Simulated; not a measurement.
# Al_Sr (0) in a 56-atom cell of SrAl2S4 (Cccm), part 2 of 2

Aim: the structure, spin and electronic states of Al_Sr in SrAl2S4 (Cccm) with charge 0. The model is a cell of 56 host atoms with 1 Sr taken out and 1 Al put in.

Plane-wave PAW DFT, PBEsol; relaxation and single points of a defect supercell.

So far: Starting point; Relaxation, PBEsol.

### Step 3. Levels and charges at this geometry

Level of this step: plane-wave PAW DFT, PBEsol; single point of a neutral defect supercell on the structure relaxed with PBEsol.

Defect states can disperse in a cell of this size, so the energy is taken again at a 2×2×2 shifted mesh, on the relaxed structure. This run also reports how far each state near the gap is spread, and the spin density at the nuclei.

The sampling is now a 2×2×2 shifted mesh.

Input file q0_M1.point/input.yaml:

```yaml
crystal:
  checkpoint: "../q0_M1.relax.run"
  host: checkpoint
basis:
  ecutwfc: 420
  xc_grid: 2
hamiltonian:
  xc: pbesol
kpoints:
  mp_grid: { grid: [2, 2, 2], shift: [0.5, 0.5, 0.5] }
magnetization:
  spin_polarized: true
  initial_magnetization: 1
  spin_locking: { lock_magnetization: hard }
scf:
  occupations: { method: fermi_dirac, width: 0.01 }
  max_iter: 80
output:
  forces: true
  eigenvalues: true
  charged_corrections:
    epsilon: [5.15, 4.65, 4.64]
    static_epsilon: [9.32, 8.46, 7.92]
    defect_position: [0.875, 0.375, 0.125]
  eigenstates: { localisation: true }
  populations: true
  efg: {}
  band_densities: [{ bands: [v1, v1] }, { bands: [c1, c1] }]
  write_density: true
  write_potential: true
  volumetric_format: npy
  elf: true
checkpoint:
  read: "../q0_M1.relax.run"
  write: "../q0_M1.point.run"
  compress: false
  write_wavefunctions: false
  write_every: 100000
```

Launch:

```
$ dft run input.yaml --threads 4 --pin off --max-ram 7536MiB --backend cpu --events-out ev --progress --plain --runs-dir out
```

Numbers of over 12 decimals in the logs are rounded to 6 here.

Log:

```text
[...]
crystal.checkpoint: the structure is that of <dir>, a `relax` run, at its step 9: its result, under pbesol at a charge of 0 e; 56 atoms read, 0 with a starting moment; crystal.structure_sha256 for this input is
Sr: output.efg is read without spin–orbit coupling, which moves field gradients at and beside such atoms by some per cent and up to a factor of two; PAW files take it under magnetization.noncollinear and magnetization.spin_orbit
[...]
Crystal: 56 atoms, lattice volume = 1277.713 Å³
Basis set: ecut = 420 eV, 24919 PW (Γ), exchange–correlation on 200×162×160 points (8 copies of the dense FFT grid, shifted against one another)
Bands: 213, of which v1, the nominal top of the filled ones, is band 157 counted from 1 (156 counted from 0)
Symmetry: 1 space group operations
[...]
k-points: 4 of 8 (time reversal used)
[...]
Starting moments: Σ|m| = 1 μB on 56 of 56 sites; this step starts from the density that it was given
[...]
iter 1 solved again at ethr=6.11e-7 eV; its pass at ethr=3.10e-3 eV (dr2=1.91e-3 eV) is discarded
[...]
SCF iter   6: F=-61756.806212 eV  HF=-61756.806212 eV  |F-HF|=3.41e-8  |Δ(HF+E_count)|=   3.06e-7  Δρ=4.12e-7 (↑4.04e-7 ↓4.12e-7)  dr2=2.13e-8  dr2_m=1.75e-10  M=1.000 μB ∫|m|=1.041 μB  ethr=3.19e-11  ⟨swp⟩=14.1  Hψ=13429  notcnv=0
SCF 1 converged in 6 iterations: F = -61756.806212 eV  dr2 = 2.13e-8
[...]
SCF converged after 6 iterations
Stability checked in part: among states of this total moment the steps that led to this state did not find it unstable. No probe was made; neither looks for a lower state of another moment (fixed_total_moment; see scf.lower_state_search)
Magnetization: 1.0000 μB (157.0000 up, 156.0000 down)
Absolute magnetization: 1.0406 μB (∫|ρ↑−ρ↓|, with the PAW one-centre terms)
[...]
Per-site moments (μB) at R_I (Å): [(0.00196105, 1.249357), (5.479549880461571e-5, 1.261552), (0.302914, 1.080285), [... 53 left out ...]
Free energy (F): -61756.806212 eV
[...]
Internal energy: -61756.806212 eV  (E = F + TS)
E sigma→0 (E₀):  -61756.806212 eV
Fermi energy:    6.001060 (↑ 6.683279, ↓ 5.294332) eV
[...]
--- Forces (eV/Å), atoms counted from 1 ---
  atom   1  Sr     0.00330476    -0.00431640     0.02409110
  atom   2  Sr     0.00136684     0.00416605    -0.00978639
  atom   3  Al    -0.00041771    -0.00296042     0.00218890
  [... 11 atoms left out ...]
  atom  15  Al    -0.00372216    -0.00788355     0.00784811
  [... 11 atoms left out ...]
  atom  27  S      0.02591610     0.00506670     0.01054961
  [... 3 atoms left out ...]
  atom  31  S     -0.03110799    -0.00771664    -0.00965750
  [... 3 atoms left out ...]
  atom  35  S      0.03343651    -0.00139169     0.00073946
  [... 2 atoms left out ...]
  atom  38  S     -0.03047054     0.00891705     0.00462786
  [... 4 atoms left out ...]
  atom  43  S     -0.04036248     0.01719190     0.00231572
  atom  44  S     -0.03215062     0.01110157     0.01343357
  atom  45  S      0.02239543     0.01320946    -0.00622162
  [... 1 atom left out ...]
  atom  47  S      0.04055130     0.00774654    -0.01014553
  [... 9 atoms left out ...]
  max |Σ_I F_I| component: 2.74e-5 eV/Å
--- PAW observables at the nuclei: V_zz in 10²¹ V/m², potentials from the cell's mean, atoms counted from 1 ---
  [... 4 lines on atoms farther from the defect left out ...]
  atom   3  Al V_zz =    +2.026418   η = 0.0623   by run symmetry: allowed
            electrostatic potential = -1225.024809 V   contact ρ = 10050.235497 e/Å³   contact ρ_s (e/Å³): all electrons +13.209426, valence +13.252516
  [... 22 lines on atoms farther from the defect left out ...]
  atom  15  Al V_zz =    +1.154026   η = 0.7478   by run symmetry: allowed
[...]
atom  27  S  V_zz =    -4.372309   η = 0.5737   by run symmetry: allowed
[...]
atom  31  S  V_zz =    -5.348094   η = 0.6440   by run symmetry: allowed
[...]
atom  35  S  V_zz =    -5.344728   η = 0.6562   by run symmetry: allowed
[...]
atom  38  S  V_zz =    -4.445828   η = 0.5884   by run symmetry: allowed
[...]
atom  43  S  V_zz =    -5.514601   η = 0.5665   by run symmetry: allowed
[...]
atom  44  S  V_zz =    -4.371021   η = 0.6281   by run symmetry: allowed
[...]
atom  45  S  V_zz =    -4.456280   η = 0.6154   by run symmetry: allowed
[...]
atom  47  S  V_zz =    -5.521055   η = 0.5706   by run symmetry: allowed
[...]
--- Band table (eV; the first three rows and the last of 8) ---
[...]
[... further k-points left out ...]
--- Löwdin populations: 56 sites ---
  site symbol       q [e]    m [muB]
     0     Sr      8.3242     0.0023
     1     Sr      8.3204     0.0005
     2     Al      2.5855     0.6323
  [... 11 atoms left out ...]
    14     Al      2.4303     0.0011
  [... 11 atoms left out ...]
    26      S      6.3913     0.0493
  [... 3 atoms left out ...]
    30      S      6.4818     0.0086
  [... 3 atoms left out ...]
    34      S      6.4818     0.0086
  [... 2 atoms left out ...]
    37      S      6.3920     0.0490
  [... 4 atoms left out ...]
    42      S      6.4852     0.0054
    43      S      6.3846     0.0465
    44      S      6.3848     0.0462
  [... 1 atom left out ...]
    46      S      6.4852     0.0055
  [... 9 atoms left out ...]
  spilling = 0.012224 (of n_electrons = 313.000000)
--- Band densities, each state counted as filled ---
  window                                       electrons  max residual (eV)  cut levels
  bands: [v1, v1]                    1.000000 + 1.000000             2.7e-4           0
  bands: [c1, c1]                    1.000000 + 1.000000             4.2e-4           0
```

Run time: 2.8 min. Hardware: 4 threads of Arm Neoverse V1, shared host; peak memory 5.4 GiB; 11 min of CPU time.

Under PBEsol at a 2×2×2 shifted mesh the largest force component on this structure is 0.04 eV/Å.

States next to the filling edge at the first k-point, on the run's own zero (eigenstates.tsv). The participation number counts the atoms that a state is spread over, of 56; bands count from 0.

```tsv
spin	band	energy (eV)	occupation	participation	largest share on	share
down	150	3.902	1.00	22.7	S43	0.11
down	151	4.057	1.00	27.8	S48	0.06
down	152	4.128	1.00	31.3	S35	0.06
down	153	4.161	1.00	30.9	S31	0.08
down	154	4.174	1.00	34.0	S47	0.07
down	155	4.269	1.00	15.4	S43	0.14
down	156	6.320	0.00	5.1	Al3	0.41
down	157	7.891	0.00	10.5	Al3	0.28
down	158	8.323	0.00	36.3	Sr6	0.08
down	159	8.389	0.00	41.4	Al22	0.05
down	160	8.435	0.00	43.8	Sr8	0.05
up	151	4.049	1.00	27.2	S48	0.06
up	152	4.119	1.00	31.1	S35	0.06
up	153	4.153	1.00	31.2	S31	0.07
up	154	4.166	1.00	34.2	S47	0.06
up	155	4.259	1.00	15.8	S43	0.14
up	156	5.649	1.00	4.9	Al3	0.42
up	157	7.683	0.00	7.5	Al3	0.34
up	158	8.306	0.00	38.6	Sr6	0.07
up	159	8.363	0.00	41.3	Al22	0.06
up	160	8.411	0.00	45.0	Al18	0.05
up	161	8.451	0.00	48.6	Sr8	0.04
```

Under PBEsol at the first k-point of a 2×2×2 shifted mesh, the highest filled state is spin up, spread over 5 of 56 atoms, and the lowest empty one, 0.67 eV above it, is spin down, spread over 5 of 56 atoms.

Löwdin populations of the atoms near the centre, and their excess over far atoms of the same element, which can also hold differences between inequivalent host sites (the log counts sites from 0):

```tsv
atom	distance from the centre (Å)	electrons	excess
Al3	0.71	2.585	0.133
S38	2.88	6.392	-0.177
S27	2.88	6.391	-0.178
S45	2.90	6.385	-0.185
S44	2.92	6.385	-0.185
S31	3.07	6.482	-0.088
S35	3.08	6.482	-0.087
S43	3.13	6.485	-0.084
```

The largest moments in the atoms' spheres: Al3 0.30, S27 0.04, S38 0.04, S44 0.04, S45 0.04, S35 0.01 μB.

Isotropic hyperfine couplings from the contact spin densities (Fermi contact term with core polarisation, no dipolar part), the largest:

```tsv
atom	isotope	distance from the centre (Å)	contact spin density (e/Å³)	A (MHz)
Al3	27Al	0.71	13.2	2281.7
S38	33S	2.88	0.489	24.9
S27	33S	2.88	0.484	24.6
S45	33S	2.90	0.472	24.0
S44	33S	2.92	0.464	23.6
Al18	27Al	4.61	0.0680	11.8
Al16	27Al	4.62	0.0660	11.4
Al9	27Al	4.60	0.0319	5.5
Al22	27Al	4.60	0.0294	5.1
S31	33S	3.07	0.0904	4.6
```

Spin density in the ac plane at fractional y = 0.375, through the centre, with atoms of Sr and Al and S within 0.45 Å of it.

Ten even steps from '0' (0.00 e/Å³) to '9' (0.12 e/Å³), each cell a mean:
```
00010000000000000000000000000000000000111
00001001100000000000000000000000000000000
00000000100000000000000000000000000001110
00000000000000000000000000000000000000011
00000000000000000000000000000000000000000
00000000000000000000000000000000000000000
00000000000000000000000000000000000000000
00000000000000000000000000000000000000000
00000000000000000000000000000000000000000
00000000000000000000000000000000000000000
00000000000000000000000000000000000000000
00000000000000000000000000000000000000000
00000000000000000000000000000000000000000
00000000000000000000000000000000000000000
00000000000000000000000000000000000000000
00000000000000000000000000000000000000000
00000000000000000000000000000000000000000
00000000000000000000000000000000111000000
00000000000000000000000000000001233310000
00000000000000000000000000000001357753100
00000000000000000000000000000000258997410
00000000000000000000000000000000026777641
00000000000000000000000000000000002454542
00000000000000000000000000000000000123332
```
Columns run along a (14.7 Å), rows up along c (11.9 Å). Atoms in or near the plane, at fractional coordinates: Sr at (0.88, 0.62), Al at (0.62, 0.12), Al at (0.61, 0.62), Al at (0.12, 0.14), Al at (0.13, 0.64), S at (0.67, 0.41), S at (0.16, 0.43), S at (0.15, 0.94), S at (0.91, 0.34), S at (0.93, 0.85), S at (0.42, 0.33), S at (0.41, 0.84).

ELF in the ac plane at fractional y = 0.375, through the centre, with atoms of Sr and Al and S within 0.45 Å of it. It is the smooth field of the valence electrons, not physical close to the nuclei.

Ten even steps from '0' (0.00) to '9' (0.92), each cell a mean:
```
37986788520002466530037898998520013577753
13798678741014799985104898678741026899974
41269999973015899998620389989973116998888
85114899984103799778862026999996203898448
98520146664100489867885101368874100489867
99852000111100147888997410012321111026899
89962111000000002578999631100001478631367
45620012100000000124678510121001698886112
12320001220000000000123100022210387238720
14565200121000000000023420002210048736861
16889963111000000000246887311210002689972
16998997420000011000257899974210000125641
05997578741001356420048998897410024653110
02699547873003689874115897578740037999852
41158989986103799998611589879972027999998
74113799997301699889862137999985114897678
97410135776410379866885201478875101589768
99741000123200037888998510012332111147999
99841110000000002578999741100001356422478
56510012100000000124678720121001489984213
12210002210000000000123300013211379999621
23564101221000000000012320002321147767763
56889852111000000000135788411221013654465
68889986210000111000147899985210001367555
```
Columns run along a (14.7 Å), rows up along c (11.9 Å). Atoms in or near the plane, at fractional coordinates: Sr at (0.88, 0.62), Al at (0.62, 0.12), Al at (0.61, 0.62), Al at (0.12, 0.14), Al at (0.13, 0.64), S at (0.67, 0.41), S at (0.16, 0.43), S at (0.15, 0.94), S at (0.91, 0.34), S at (0.93, 0.85), S at (0.42, 0.33), S at (0.41, 0.84).

Electrostatic potential energy in the ac plane at fractional y = 0.375, through the centre, with atoms of Sr and Al and S within 0.45 Å of it. With pseudopotentials it is smooth inside the atoms' cores, unlike the true potential.

Ten even steps from '0' (-32 eV) to '9' (10 eV), each cell a mean:
```
98610047999999999999999852358899999988888
99850004899999988899999961014899999866789
99997324799999963358999996202699999830137
79999887899999972003799999865789999961002
48999999999999996200489999999899999986100
57888999999999999753478999999998888899754
87655689999999999998877678999998654578998
98645557999999999999986445689998610015899
99756765799999999999997567558998730000479
99975554589999999999998656656899862000158
89887655679999999999999875545799997410157
89753477889999999999999877767899999876668
99840015899999999999999731368999999998888
99972001699999998999999840015899999878899
99998411489999975468999984102799999742369
99999987789999983003799999755799999840015
79999999999999997200279999999999999984101
67888999999999999742268999999999999998644
87555789999999999998777778899999999999998
97556568999999999999987545689999988789999
98656755899999999999998556557999986556899
99865554789999999999999756755799986444579
98887655789999999999999975544689998644468
88633678889999999999999877766789999875567
```
Columns run along a (14.7 Å; values clipped at the 3rd and 97th percentile), rows up along c (11.9 Å). Atoms in or near the plane, at fractional coordinates: Sr at (0.88, 0.62), Al at (0.62, 0.12), Al at (0.61, 0.62), Al at (0.12, 0.14), Al at (0.13, 0.64), S at (0.67, 0.41), S at (0.16, 0.43), S at (0.15, 0.94), S at (0.91, 0.34), S at (0.93, 0.85), S at (0.42, 0.33), S at (0.41, 0.84).

### Step 4. Results

| Quantity | Value |
| --- | --- |
| charge | 0 |
| total moment | 1.00 μB, locked in the input |
| energy gained in the first finished relaxation of this state as set up | 0.88 eV, from the randomly displaced start |
| largest displacement from the ideal sites | 0.70 Å |
| neighbours of Al3 | S 2.62, S 2.62, S 2.62, S 2.62, S 3.46, S 3.46 Å |
| move of Al3 off its site | 0.70 Å |
| highest filled state at the first k-point | spin up, spread over 5 of 56 atoms |
| lowest empty state at the first k-point | 0.67 eV above it, spin down, spread over 5 of 56 atoms |
| largest contact hyperfine coupling | 2282 MHz (27Al, Al3) |

In words: At charge 0 the cell relaxes by 0.88 eV from its start (a figure that depends in part on that start) in its first finished relaxation; after the last one (PBEsol) atoms stand up to 0.70 Å from the ideal sites; at the first k-point the highest filled state is spread over 5 of 56 atoms and the lowest empty one lies 0.67 eV above it. The energy fell by 0.877 eV from the randomly displaced start; against the sites as typed, Al3 ends farthest off, by 0.70 Å, once the mean shift is taken out. Al3 ends 0.71 Å from where it was put, so the defect's name tells the start alone. Keep in mind: PBEsol makes the gap too small and tends to spread out bound carriers.

[Logs are printed without paths, hosts, clocks, repeated set-up lines and the standing remarks that a program may print on its own settings, such as how far it seeks lower states.]

[Hosts, paths, dates, database ids (printed as entryN), source tags and the programs' standing remarks are cut or masked in the printed files.]

[A defect's name tells the site on which it was built; relaxed atoms can leave that site.]

[For some hosts the program warned that the k-mesh of the response run may be too coarse for force constants and the static dielectric constant; such warnings are not shown here.]
